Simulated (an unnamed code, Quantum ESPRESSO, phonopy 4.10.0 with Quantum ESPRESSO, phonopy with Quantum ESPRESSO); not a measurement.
# Tb (P6_3/mmc): zone-centre modes from displaced atoms

Is this structure of Tb (P6_3/mmc) stable at the zone centre?

Program: Quantum ESPRESSO 7.5. Level of theory: DFT PBEsol, scalar-relativistic, plane waves, PseudoDojo norm-conserving, 4f in core pseudopotentials (first level). Results are calculated unless marked as measured.

Most raw output is cut from this account.

**1. The structure**

The structure is hexagonal, space group P6_3/mmc (No. 194). The conventional cell has a = 3.601 Å, b = 3.601 Å, c = 5.694 Å, α = 90.00°, β = 90.00°, γ = 120.00°. Tb has 12 Tb at 3.53 to 3.60 Å nearest.

**2. A probe with smearing**

A cheap run with smearing and empty bands tells whether the crystal has a gap, which sets the smearing width and the k meshes later on.

This step: DFT PBEsol, scalar-relativistic, plane waves, norm-conserving pseudopotentials, 4f in core (unnamed code).

File input.yaml:

```yaml
crystal:
  lattice:
    - [3.601, 0.0, 0.0]
    - [-1.8005, 3.11855748, 0.0]
    - [0.0, 0.0, 5.6936]
  atoms:
    - { symbol: Tb, position: [0.33333333, 0.66666667, 0.25] }
    - { symbol: Tb, position: [0.66666667, 0.33333333, 0.75] }
kpoints:
  mp_grid: { grid: [6, 6, 4] }
hamiltonian:
  xc: pbesol
  pseudopotentials:
    kind: nc
    paw: { Tb: "pseudopotentials/pbe/nc/lanthanide_3plus/Tb.nc.paw" }
scf:
  occupations: { method: gaussian, width: 0.1 }
output:
  forces: true
  stress: true
  eigenvalues: true
```

The run is started by

```bash
dft run input.yaml --threads 2 --pin off --max-ram 5120MiB --backend cpu --events-out ev --progress --plain --runs-dir out
```

The job ended after 2.2 s (2 threads of Arm Neoverse N1, shared host; peak memory 0.28 GiB).

Numbers from this step:

```
pressure          : -1.955 GPa
volume per atom   : 31.97 Å³
gap on the k-mesh : 0 eV
```

No gap opens on this mesh, so smearing is kept; the start stands at -2.0 GPa.

**3. Relaxing the cell, Quantum ESPRESSO PBEsol**

A level has its own equilibrium cell, which is sought here. Plane waves with 4f in core potentials: the basis doesn't move with the atoms and converges with the cutoff.

This step: DFT PBEsol, scalar-relativistic, plane waves, PseudoDojo norm-conserving, 4f in core pseudopotentials (Quantum ESPRESSO 7.5).

File relax.py:

```python
import os
import numpy as np
from ase.io import read, write
from ase.calculators.espresso import Espresso, EspressoProfile
from ase.constraints import FixSymmetry
from ase.optimize import BFGS
from ase.filters import FrechetCellFilter

def calculator(label):
    return Espresso(profile=EspressoProfile(command='mpirun -n 2 pw.x -nk 2', pseudo_dir=os.path.abspath('pseudo')), directory=label,
                    pseudopotentials={'Tb': 'Tb.upf'}, kpts=(15, 15, 8),
                    input_data=dict(ecutwfc=52.0, ecutrho=208.0, occupations='smearing', smearing='fd', degauss=0.00735, conv_thr=1e-10,
                                    mixing_beta=0.7, electron_maxstep=200, tprnfor=True, tstress=True, input_dft='pbesol'))

atoms = read('POSCAR')
atoms.set_constraint(FixSymmetry(atoms, symprec=1e-3))
atoms.calc = calculator('relax')
opt = BFGS(FrechetCellFilter(atoms), trajectory='relax.traj')
if not opt.run(fmax=0.002, steps=80):
    raise RuntimeError('relaxation not converged')
print('cell', atoms.cell.cellpar().round(4), 'volume per atom', round(atoms.get_volume() / len(atoms), 4))
```

File POSCAR:

```
Tb
 1.0000000000000000
     3.6010000000000000    0.0000000000000000    0.0000000000000000
    -1.8005000000000000    3.1185574800000002    0.0000000000000000
     0.0000000000000000    0.0000000000000000    5.6936000000000000
 Tb 
   2
Direct
  0.3333333300000000  0.6666666700000000  0.2500000000000000
  0.6666666700000000  0.3333333299999999  0.7500000000000000
```

The run is started by

```bash
python relax.py
```

Hardware: 2 MPI ranks.

Relaxation path:

```csv
step,energy less that of the first step (eV),volume (Å³)
1,0.0000,63.94
2,-0.0070,63.36
3,-0.0230,60.50
4,-0.0230,60.58
5,-0.0230,60.59
6,-0.0231,60.58
```

```csv
"conventional cell, symmetrised",before,after,change
a (Å),3.601,3.538,-1.8 %
b (Å),3.601,3.538,-1.8 %
c (Å),5.694,5.589,-1.8 %
volume (Å³/atom),31.97,30.29,-5.2 %
```

Final coordinates:

```
Tb
1.0
     3.53780    0.00000    0.00000
    -1.76890    3.06382    0.00000
     0.00000    0.00000    5.58920
Tb
2
Direct
  0.33333 0.66667 0.25000
  0.66667 0.33333 0.75000
```

Numbers from this step:

```yaml
volume_per_atom: 30.29 Å³
```

The cutoff is raised for this step, since the stress converges more slowly than the forces and a low one would shrink the cell.

**4. Forces on displaced atoms, Quantum ESPRESSO PBEsol (own cell)**

At the zone centre all cells move alike, so single atoms of the unit cell are moved, by 0.02 Å along the few directions that symmetry leaves unlike.

File forces.py:

```python
import os
import numpy as np
from ase.io import read, write
from ase.calculators.espresso import Espresso, EspressoProfile
from glob import glob

def calculator(label):
    return Espresso(profile=EspressoProfile(command='mpirun -n 2 pw.x -nk 2', pseudo_dir=os.path.abspath('pseudo')), directory=label,
                    pseudopotentials={'Tb': 'Tb.upf'}, kpts=(15, 15, 8),
                    input_data=dict(ecutwfc=42.0, ecutrho=168.0, occupations='smearing', smearing='fd', degauss=0.00735, conv_thr=1e-10,
                                    mixing_beta=0.7, electron_maxstep=200, tprnfor=True, tstress=False, input_dft='pbesol'))

forces = []
for name in sorted(glob('POSCAR-*')):
    atoms = read(name, format='vasp')
    atoms.calc = calculator(name.replace('POSCAR', 'disp'))
    forces.append(atoms.get_forces())
    print(name, 'energy', round(atoms.get_potential_energy(), 6), 'eV  largest force', round(float(abs(forces[-1]).max()), 5), 'eV/A', flush=True)
np.save('forces.npy', np.array(forces))
```

File POSCAR:

```
Tb
 1.0000000000000000
     3.5377965832440172    0.0000000000000000    0.0000000000000000
    -1.7688982916220086    3.0638217145111075    0.0000000000000000
     0.0000000000000000    0.0000000000000000    5.5892032000000009
 Tb 
   2
Direct
  0.3333333333333334  0.6666666666666667  0.2500000000000000
  0.6666666666666666  0.3333333333333334  0.7500000000000000
```

File displace.py:

```python
import phonopy
from phonopy.interface.calculator import read_crystal_structure, write_supercells_with_displacements

cell, info = read_crystal_structure('POSCAR', interface_mode='vasp')
ph = phonopy.Phonopy(cell, supercell_matrix=[1, 1, 1], primitive_matrix='P')
ph.generate_displacements(distance=0.02)
write_supercells_with_displacements('vasp', ph.supercell, ph.supercells_with_displacements)
ph.save('phonopy_disp.yaml')
print(len(ph.supercells_with_displacements), 'displaced supercells of', len(ph.supercell), 'atoms')
```

The run is started by

```bash
python displace.py
python forces.py
```

Hardware: 2 MPI ranks.

The largest force component is 0.054 eV/Å.

**5. Force constants by phonopy, Quantum ESPRESSO PBEsol (own cell)**

Forces over shifts give the constants, symmetry fills in the rest, and the drift of the forces is removed so that the acoustic modes vanish at Γ.

File phonons.py:

```python
import numpy as np
import phonopy

ph = phonopy.load('phonopy_disp.yaml', produce_fc=False, is_nac=False)
f = np.load('forces.npy')
ph.forces = f - f.mean(axis=1, keepdims=True)
ph.produce_force_constants()
ph.symmetrize_force_constants()
ph.run_qpoints([[0, 0, 0]])
print('THz', np.round(ph.qpoints.frequencies[0], 3))
ph.set_irreps([0, 0, 0], degeneracy_tolerance=0.05)
ph.show_irreps()
```

The run is started by

```bash
python phonons.py
```

Worked out from the results:

| Property | Result |
| --- | --- |
| highest optical zone-centre mode (no LO-TO term) | 104.4 cm⁻¹ |
| lowest optical zone-centre mode | 59.91 cm⁻¹ |

No LO-TO term; unit eigenvectors of the mass-weighted matrix. Modes at Γ:

```csv
mode,frequency (cm⁻¹)
1,0.0
2,0.0
3,0.0
4,59.9
5,59.9
6,104.4
```

Displacements in mode 5 (59.9 cm⁻¹), the largest set to 1:
```
Tb1  1.00  0.00  0.00
Tb2 -1.00  0.00  0.00
```

Displacements in mode 6 (104.4 cm⁻¹), the largest set to 1:
```
Tb1  0.00  0.00  1.00
Tb2  0.00  0.00 -1.00
```

The lowest optical mode at Γ lies at 60 cm⁻¹.

**6. Results**

- space group after relaxation: P6_3/mmc
- highest optical zone-centre mode (no LO-TO term) (first level): 104.4 cm⁻¹

In words: With Quantum ESPRESSO PBEsol the optical modes of Tb at the zone centre run from 60 to 104 cm⁻¹, so it is stable at Γ. These are harmonic frequencies at zero temperature: anharmonic shifts and linewidths and thermal expansion are left out. Spin-orbit coupling is left out, which can matter for the heavy elements here. In a metal the frequencies hang on the k mesh and the smearing, most of all near Kohn anomalies. The 4f electrons are frozen in the core as for a trivalent ion, in files made for PBE, so their moments and any magnetic order are left out.

[Host names and launcher messages were left out of these logs when they were recorded.]

[Logs are printed without paths, hosts, clocks, repeated set-up lines and the standing remarks that a program may print on its own settings, such as how far it seeks lower states.]

[Hosts, paths, dates, database ids (printed as entryN), source tags and the programs' standing remarks are cut or masked in the printed files.]
